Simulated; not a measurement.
## Charge state +2 of V_O (site 2) in HfO2 (P2_1/c)

How does the lattice of HfO2 (P2_1/c) respond to V_O (site 2) at charge +2, and which states lie at the filling edge? The model is a cell of 96 host atoms with 1 O taken out.

Calculated with an electronic-structure code; plane-wave PAW DFT, r2SCAN; relaxation and single points of a defect supercell at fixed charge in a uniform background.

**1. The starting structure**

The cell holds 95 atoms: 32 Hf and 63 O. Its edges and angles: a = 10.229 Å, b = 10.363 Å, c = 10.593 Å, α = 90.0°, β = 99.5°, γ = 90.0°. It derives from HfO2 (space group P2_1/c). Nearest the centre at fractional (0.724, 0.371, 0.489): Hf49 at 2.14 Å, Hf50 at 2.16 Å, Hf87 at 2.24 Å, Hf62 at 2.25 Å, O69 at 2.53 Å, O66 at 2.57 Å, O55 at 2.65 Å, O67 at 2.65 Å. The cell carries charge +2.

Screening for the image-charge correction: ε∞ = principal values (4.68, 5.06, 5.10), ε0 = principal values (15.30, 19.46, 21.76), computed on the host (DFPT, PBEsol, on the r2SCAN cell), and a cell off the functional's own equilibrium shifts the ionic part.

The cell's shortest repeat is 10.2 Å.

**2. Relaxing the atoms, r2SCAN**

Each atom starts 0.05 Å or so off its site in a random direction. Forces are taken at one point at (¼, ¼, ¼). The cell holds 2 electrons fewer than the neutral one, with a uniform background that keeps it neutral on the whole.

qp2.relax/input.yaml reads:

```yaml
crystal:
  lattice:
    - [10.22945049, 0.0, 0.00878192]
    - [0.0, 10.36262867, 0.0]
    - [-1.7504376, 0.0, 10.44767514]
  atoms:
    - { symbol: Hf, position: [0.13808867, 0.22908642, 0.35413071] }
    - { symbol: Hf, position: [0.36191133, 0.47908642, 0.39586929] }
    - { symbol: Hf, position: [0.36191133, 0.27091358, 0.14586929] }
[... 1 atom line left out ...]
    - { symbol: O, position: [0.22399849, 0.37118579, 0.48921096] }
[... 4 atom lines left out ...]
    - { symbol: O, position: [0.46502867, 0.41673768, 0.07786839] }
    - { symbol: O, position: [0.46502867, 0.33326232, 0.32786839] }
    - { symbol: O, position: [0.03497133, 0.08326232, 0.42213161] }
[... 2 atom lines left out ...]
    - { symbol: Hf, position: [0.36191133, 0.27091358, 0.64586929] }
[... 3 atom lines left out ...]
    - { symbol: O, position: [0.27600151, 0.12881421, 0.51078904] }
[... 1 atom line left out ...]
    - { symbol: O, position: [0.03497133, 0.16673768, 0.67213161] }
    - { symbol: O, position: [0.46502867, 0.41673768, 0.57786839] }
    - { symbol: O, position: [0.46502867, 0.33326232, 0.82786839] }
[... 12 atom lines left out ...]
    - { symbol: O, position: [0.03497133, 0.58326232, 0.42213161] }
[... 3 atom lines left out ...]
    - { symbol: Hf, position: [0.13808867, 0.52091358, 0.60413071] }
[... 4 atom lines left out ...]
    - { symbol: O, position: [0.03497133, 0.66673768, 0.67213161] }
[... 3 atom lines left out ...]
    - { symbol: Hf, position: [0.63808867, 0.22908642, 0.35413071] }
    - { symbol: Hf, position: [0.86191133, 0.47908642, 0.39586929] }
    - { symbol: Hf, position: [0.86191133, 0.27091358, 0.14586929] }
[... 1 atom line left out ...]
    - { symbol: O, position: [0.77600151, 0.12118579, 0.26078904] }
[... 1 atom line left out ...]
    - { symbol: O, position: [0.72399849, 0.37881421, 0.23921096] }
    - { symbol: O, position: [0.53497133, 0.16673768, 0.17213161] }
[... 1 atom line left out ...]
    - { symbol: O, position: [0.96502867, 0.33326232, 0.32786839] }
    - { symbol: O, position: [0.53497133, 0.08326232, 0.42213161] }
    - { symbol: Hf, position: [0.63808867, 0.22908642, 0.85413071] }
    - { symbol: Hf, position: [0.86191133, 0.47908642, 0.89586929] }
    - { symbol: Hf, position: [0.86191133, 0.27091358, 0.64586929] }
    - { symbol: Hf, position: [0.63808867, 0.02091358, 0.60413071] }
[... 1 atom line left out ...]
    - { symbol: O, position: [0.77600151, 0.12118579, 0.76078904] }
    - { symbol: O, position: [0.77600151, 0.12881421, 0.51078904] }
    - { symbol: O, position: [0.72399849, 0.37881421, 0.73921096] }
    - { symbol: O, position: [0.53497133, 0.16673768, 0.67213161] }
    - { symbol: O, position: [0.96502867, 0.41673768, 0.57786839] }
    - { symbol: O, position: [0.96502867, 0.33326232, 0.82786839] }
[... 1 atom line left out ...]
    - { symbol: Hf, position: [0.63808867, 0.72908642, 0.35413071] }
    - { symbol: Hf, position: [0.86191133, 0.97908642, 0.39586929] }
[... 1 atom line left out ...]
    - { symbol: Hf, position: [0.63808867, 0.52091358, 0.10413071] }
    - { symbol: O, position: [0.72399849, 0.87118579, 0.48921096] }
    - { symbol: O, position: [0.77600151, 0.62118579, 0.26078904] }
[... 2 atom lines left out ...]
    - { symbol: O, position: [0.53497133, 0.66673768, 0.17213161] }
[... 2 atom lines left out ...]
    - { symbol: O, position: [0.53497133, 0.58326232, 0.42213161] }
[... 2 atom lines left out ...]
    - { symbol: Hf, position: [0.86191133, 0.77091358, 0.64586929] }
    - { symbol: Hf, position: [0.63808867, 0.52091358, 0.60413071] }
[... 1 atom line left out ...]
    - { symbol: O, position: [0.77600151, 0.62118579, 0.76078904] }
    - { symbol: O, position: [0.77600151, 0.62881421, 0.51078904] }
[... 1 atom line left out ...]
    - { symbol: O, position: [0.53497133, 0.66673768, 0.67213161] }
[... 2 atom lines left out ...]
    - { symbol: O, position: [0.53497133, 0.58326232, 0.92213161] }
  host:
    repeats: [2, 2, 2]
    atoms:
      - { symbol: Hf, position: [0.27617734, 0.45817284, 0.70826142] }
      - { symbol: Hf, position: [0.72382266, 0.95817284, 0.79173858] }
      # ... 10 more atoms of the perfect host
total_charge: 2
basis:
  ecutwfc: 500
  xc_grid: 2
hamiltonian:
  xc: r2scan
  pseudopotentials: { kind: paw, paw: { folder: soft_1 } }
kpoints:
  mp_grid: { grid: [1, 1, 1], shift: [0.25, 0.25, 0.25] }
scf:
  occupations: { method: fixed }
  max_iter: 100
output:
  forces: true
  charged_corrections:
    epsilon: [[5.04, 0.0, 0.14], [0.0, 5.06, 0.0], [0.14, 0.0, 4.74]]
    static_epsilon: [[21.35, 0.0, 1.58], [0.0, 19.46, 0.0], [1.58, 0.0, 15.71]]
    defect_position: [0.723998, 0.371186, 0.489211]
relax:
  f_tol: 0.02
  max_steps: 80
  random_displacement: { amplitude: 0.05, seed: 2394 }
checkpoint:
  write: "../qp2.relax.run"
  compress: false
  write_wavefunctions: true
  write_every: 100000
```

Run with:

```console
$ dft run input.yaml --threads 32 --pin off --max-ram 56524MiB --backend cuda --events-out ev --progress --plain --runs-dir out --max-vram 78GiB
```

Log:

```text
Engine: dft, aarch64-unknown-linux-gnu
[...]
Pseudopotential: Hf, paw, valence charge 26, recommended cutoff 500 eV (meta_gga), soft_1/Hf.paw
Pseudopotential: O, paw, valence charge 6, recommended cutoff 500 eV (meta_gga), soft_1/O.paw
Functional definition: r2SCAN
[...]
Crystal: 95 atoms, lattice volume = 1107.655 Å³
Basis set: ecut = 500 eV, 28081 PW (Γ), exchange–correlation on 150×160×160 points (8 copies of the dense FFT grid, shifted against one another)
Bands: 725, of which v1, the nominal top of the filled ones, is band 604 counted from 1 (603 counted from 0)
[...]
k-points: 1
[...]
Functional: x = r2scan, c = r2scan; τ floored in thin density (d = 2e-4 eV/Å³)
[...]
SCF 1 converged in 11 iterations: F = -539522.091206 eV  dr2 = 2.96e-6
[...]
relax step   1: F+E_penalty+E_count = -539522.09120629 eV  Δ(F+E_penalty+E_count) = +0.000e0 eV  max|allowed force component| = 3.810e0 eV/Å  Δτ_max = 0.0000 Å  (11 SCF iters, dr2 threshold 1.00e-5 eV [...]
[...]
SCF iter   2: F=—  HF=-539526.440665 eV  |F-HF|=—  |Δ(HF+E_count)|=    1.88e0  Δρ=8.76e-3  dr2=4.94e-1  dr2_τ=4.34e-2  ethr=2.51e-4  ⟨swp⟩=3.0  Hψ=1218  notcnv=0  defer=119
[...]
SCF iter   7: F=-539526.362548 eV  HF=-539526.362559 eV  |F-HF|=1.15e-5  |Δ(HF+E_count)|=   3.63e-5  Δρ=6.29e-5  dr2=6.39e-5  dr2_τ=5.90e-6  ethr=8.28e-9  ⟨swp⟩=3.0  Hψ=2579  notcnv=0
SCF 2 converged in 7 iterations: F = -539526.362548 eV  dr2 = 6.39e-5
[...]
relax step   6: F+E_penalty+E_count = -539527.18854633 eV  Δ(F+E_penalty+E_count) = -3.394e-4 eV  max|allowed force component| = 5.371e-3 eV/Å  Δτ_max = 0.0081 Å  (7 SCF iters, accepted)
[...]
SCF 7 converged in 2 iterations: F = -539527.188546 eV  dr2 = 7.23e-9
[...]
SCF converged after 2 iterations
[...]
```

The job ended after 11 s (1 × NVIDIA GB200 with 32 threads of Arm Neoverse V2, shared host; peak memory 2.5 GiB; 28 s of CPU time).

Step by step:

| step | energy less that of the first step (eV) | largest force component (eV/Å) |
| --- | --- | --- |
| 1 | 0.0000 | 3.8103 |
| 2 | -4.2713 | 1.4660 |
| 3 | -5.0634 | 0.2424 |
| 4 | -5.0962 | 0.0403 |
| 5 | -5.0970 | 0.0249 |
| 6 | -5.0973 | 0.0054 |

The atoms that moved most (Å, from the sites as typed, ahead of the random displacement, the mean shift of all atoms taken out):

| atom | dx | dy | dz | length |
| --- | --- | --- | --- | --- |
| O66 | -0.124 | 0.341 | -0.035 | 0.365 |
| O69 | -0.224 | -0.010 | -0.099 | 0.245 |
| Hf49 | -0.071 | -0.106 | -0.155 | 0.201 |
| Hf50 | 0.146 | 0.092 | -0.077 | 0.189 |
| Hf62 | 0.081 | -0.072 | 0.140 | 0.177 |
| Hf87 | -0.091 | 0.113 | 0.072 | 0.162 |
| O55 | -0.030 | -0.004 | 0.151 | 0.154 |
| O67 | 0.024 | 0.007 | -0.115 | 0.117 |

The largest force component ends at 0.0054 eV/Å, within the tolerance of 0.02 eV/Å. The energy fell by 5.10 eV, counted from the randomly displaced start.

The atoms nearest to the centre after the run:

| atom | distance (Å) |
| --- | --- |
| O66 | 2.205 |
| O69 | 2.297 |
| Hf49 | 2.333 |
| Hf50 | 2.358 |
| Hf87 | 2.400 |
| Hf62 | 2.422 |
| O55 | 2.500 |
| O67 | 2.529 |

**3. Single point**

The relaxed structure is kept and the sampling changed to a 2×2×2 shifted mesh. This run also reports how far each state near the gap is spread.

The sampling is now a 2×2×2 shifted mesh.

qp2.point/input.yaml reads:

```yaml
crystal:
  checkpoint: "../qp2.relax.run"
  host: checkpoint
total_charge: 2
basis:
  ecutwfc: 500
  xc_grid: 2
hamiltonian:
  xc: r2scan
  pseudopotentials: { kind: paw, paw: { folder: soft_1 } }
kpoints:
  mp_grid: { grid: [2, 2, 2], shift: [0.5, 0.5, 0.5] }
scf:
  occupations: { method: fermi_dirac, width: 0.01 }
  max_iter: 100
output:
  forces: true
  eigenvalues: true
  charged_corrections:
    epsilon: [[5.04, 0.0, 0.14], [0.0, 5.06, 0.0], [0.14, 0.0, 4.74]]
    static_epsilon: [[21.35, 0.0, 1.58], [0.0, 19.46, 0.0], [1.58, 0.0, 15.71]]
    defect_position: [0.723998, 0.371186, 0.489211]
  eigenstates: { localisation: true }
  populations: true
  band_densities: [{ bands: [v1, v1] }, { bands: [c1, c1] }]
  write_density: true
  write_potential: true
  volumetric_format: npy
checkpoint:
  read: "../qp2.relax.run"
  write: "../qp2.point.run"
  compress: false
  write_wavefunctions: false
  write_every: 100000
```

Log:

```text
crystal.checkpoint: the structure is that of <dir>, a `relax` run, at its step 6: its result, under r2scan at a charge of 2 e; 95 atoms read, 0 with a starting moment; crystal.structure_sha256 for thi [...]
[...]
Crystal: 95 atoms, lattice volume = 1107.655 Å³
Basis set: ecut = 500 eV, 28081 PW (Γ), exchange–correlation on 150×160×160 points (8 copies of the dense FFT grid, shifted against one another)
Bands: 725, of which v1, the nominal top of the filled ones, is band 604 counted from 1 (603 counted from 0)
[...]
k-points: 4 of 8 (time reversal used)
[...]
SCF iter   3: F=—  HF=-539527.180030 eV  |F-HF|=—  |Δ(HF+E_count)|=   1.56e-7  Δρ=5.94e-6  dr2=3.51e-7  dr2_τ=4.16e-8  ethr=2.07e-10  ⟨swp⟩=2.0  Hψ=3656  notcnv=0
SCF iter   4: F=-539527.180030 eV  HF=-539527.180030 eV  |F-HF|=2.10e-8  |Δ(HF+E_count)|=   2.91e-9  Δρ=1.97e-6  dr2=3.60e-8  dr2_τ=2.54e-9  ethr=8.28e-12  ⟨swp⟩=10.8  Hψ=30331  notcnv=0
SCF 1 converged in 4 iterations: F = -539527.180030 eV  dr2 = 3.60e-8
[...]
SCF converged after 4 iterations
Free energy (F): -539527.180030 eV
[...]
Fermi energy:    14.338655 eV
[...]
--- Löwdin populations: 95 sites ---
[...]
spilling = 0.002662 (of n_electrons = 1208.000000)
--- Band densities, each state counted as filled ---
[...]
```

Elapsed: 6.8 s, on 1 × NVIDIA GB200 with 32 threads; peak memory 3.7 GiB.

Under r2SCAN at a 2×2×2 shifted mesh the largest force component on this structure is 0.01 eV/Å.

States next to the filling edge at the first k-point, on the run's own zero (eigenstates.tsv). The participation number counts the atoms that a state is spread over, of 95; bands count from 0.

| spin | band | energy (eV) | occupation | participation | largest share on | share |
| --- | --- | --- | --- | --- | --- | --- |
| both | 598 | 12.059 | 2.00 | 42.2 | O68 | 0.06 |
| both | 599 | 12.071 | 2.00 | 44.4 | O58 | 0.06 |
| both | 600 | 12.145 | 2.00 | 55.8 | O35 | 0.04 |
| both | 601 | 12.187 | 2.00 | 40.2 | O35 | 0.05 |
| both | 602 | 12.368 | 2.00 | 23.0 | O57 | 0.08 |
| both | 603 | 12.419 | 2.00 | 25.0 | O47 | 0.06 |
| both | 604 | 16.267 | 0.00 | 12.3 | Hf50 | 0.15 |
| both | 605 | 17.305 | 0.00 | 64.7 | Hf86 | 0.03 |
| both | 606 | 17.369 | 0.00 | 61.2 | Hf51 | 0.03 |
| both | 607 | 17.499 | 0.00 | 56.8 | Hf40 | 0.05 |
| both | 608 | 17.617 | 0.00 | 54.7 | Hf40 | 0.05 |

Under r2SCAN at the first k-point of a 2×2×2 shifted mesh, the highest filled state is spread over 25 of 95 atoms, and the lowest empty one, 3.85 eV above it, is spread over 12 of 95 atoms.

From the caveats of place-levels on the r2SCAN run of this state at a 2×2×2 shifted mesh, each cut to its opening words:

- charge +2: it parts from the run at its places by a charge that spreads by about 1.8 Å along one vector (1.8 Å or more is wide), by its potential at epsilon [[5.04, 0, [...]
- charge +2: its alignment with the host at atomic sites is doubtful: the mean over the far sites moves by +0.0514 eV from their farther parts to their nearer, more than [...]

**4. Results**

```json
{
 "charge": "+2",
 "total moment": "none, the run has no spin polarisation",
 "energy gained in the first finished relaxation of this state as set up": "5.10 eV, from the randomly displaced start",
 "largest displacement from the ideal sites": "0.36 Å",
 "atoms nearest to the centre": "O 2.20, O 2.30, Hf 2.33, Hf 2.36, Hf 2.40, Hf 2.42 Å",
 "highest filled state at the first k-point": "spread over 25 of 95 atoms",
 "lowest empty state at the first k-point": "3.85 eV above it, spread over 12 of 95 atoms"
}
```

What this shows: At charge +2 the cell relaxes by 5.10 eV from its start (a figure that depends in part on that start) in its first finished relaxation; after the last one (r2SCAN) atoms stand up to 0.36 Å from the ideal sites; at the first k-point the highest filled state is spread over 25 of 95 atoms and the lowest empty one lies 3.85 eV above it. place-levels (r2SCAN) holds charge +2 at 0 μB, and puts (+2/+1) at 2.53 eV above the valence top, with a gap of 4.60 eV. The energy fell by 5.097 eV from the randomly displaced start; against the sites as typed, O66 ends farthest off, by 0.36 Å, once the mean shift is taken out. Against a neutral run at the same places, place-levels reads the difference in charge as wide (1.81 Å where it is widest against the cell, wide from 1.79 Å); the carrier so read can be that of either run. What this leaves open: r2SCAN makes the gap too small and tends to spread out bound carriers; spin–orbit coupling, which can matter with heavy atoms, is left out.

[Logs are printed without paths, hosts, clocks, repeated set-up lines and the standing remarks that a program may print on its own settings, such as how far it seeks lower states.]

[Hosts, paths, dates, database ids (printed as entryN), source tags and the programs' standing remarks are cut or masked in the printed files.]

[A defect's name tells the site on which it was built; relaxed atoms can leave that site.]

[For some hosts the program warned that the k-mesh of the response run may be too coarse for force constants and the static dielectric constant; such warnings are not shown here.]
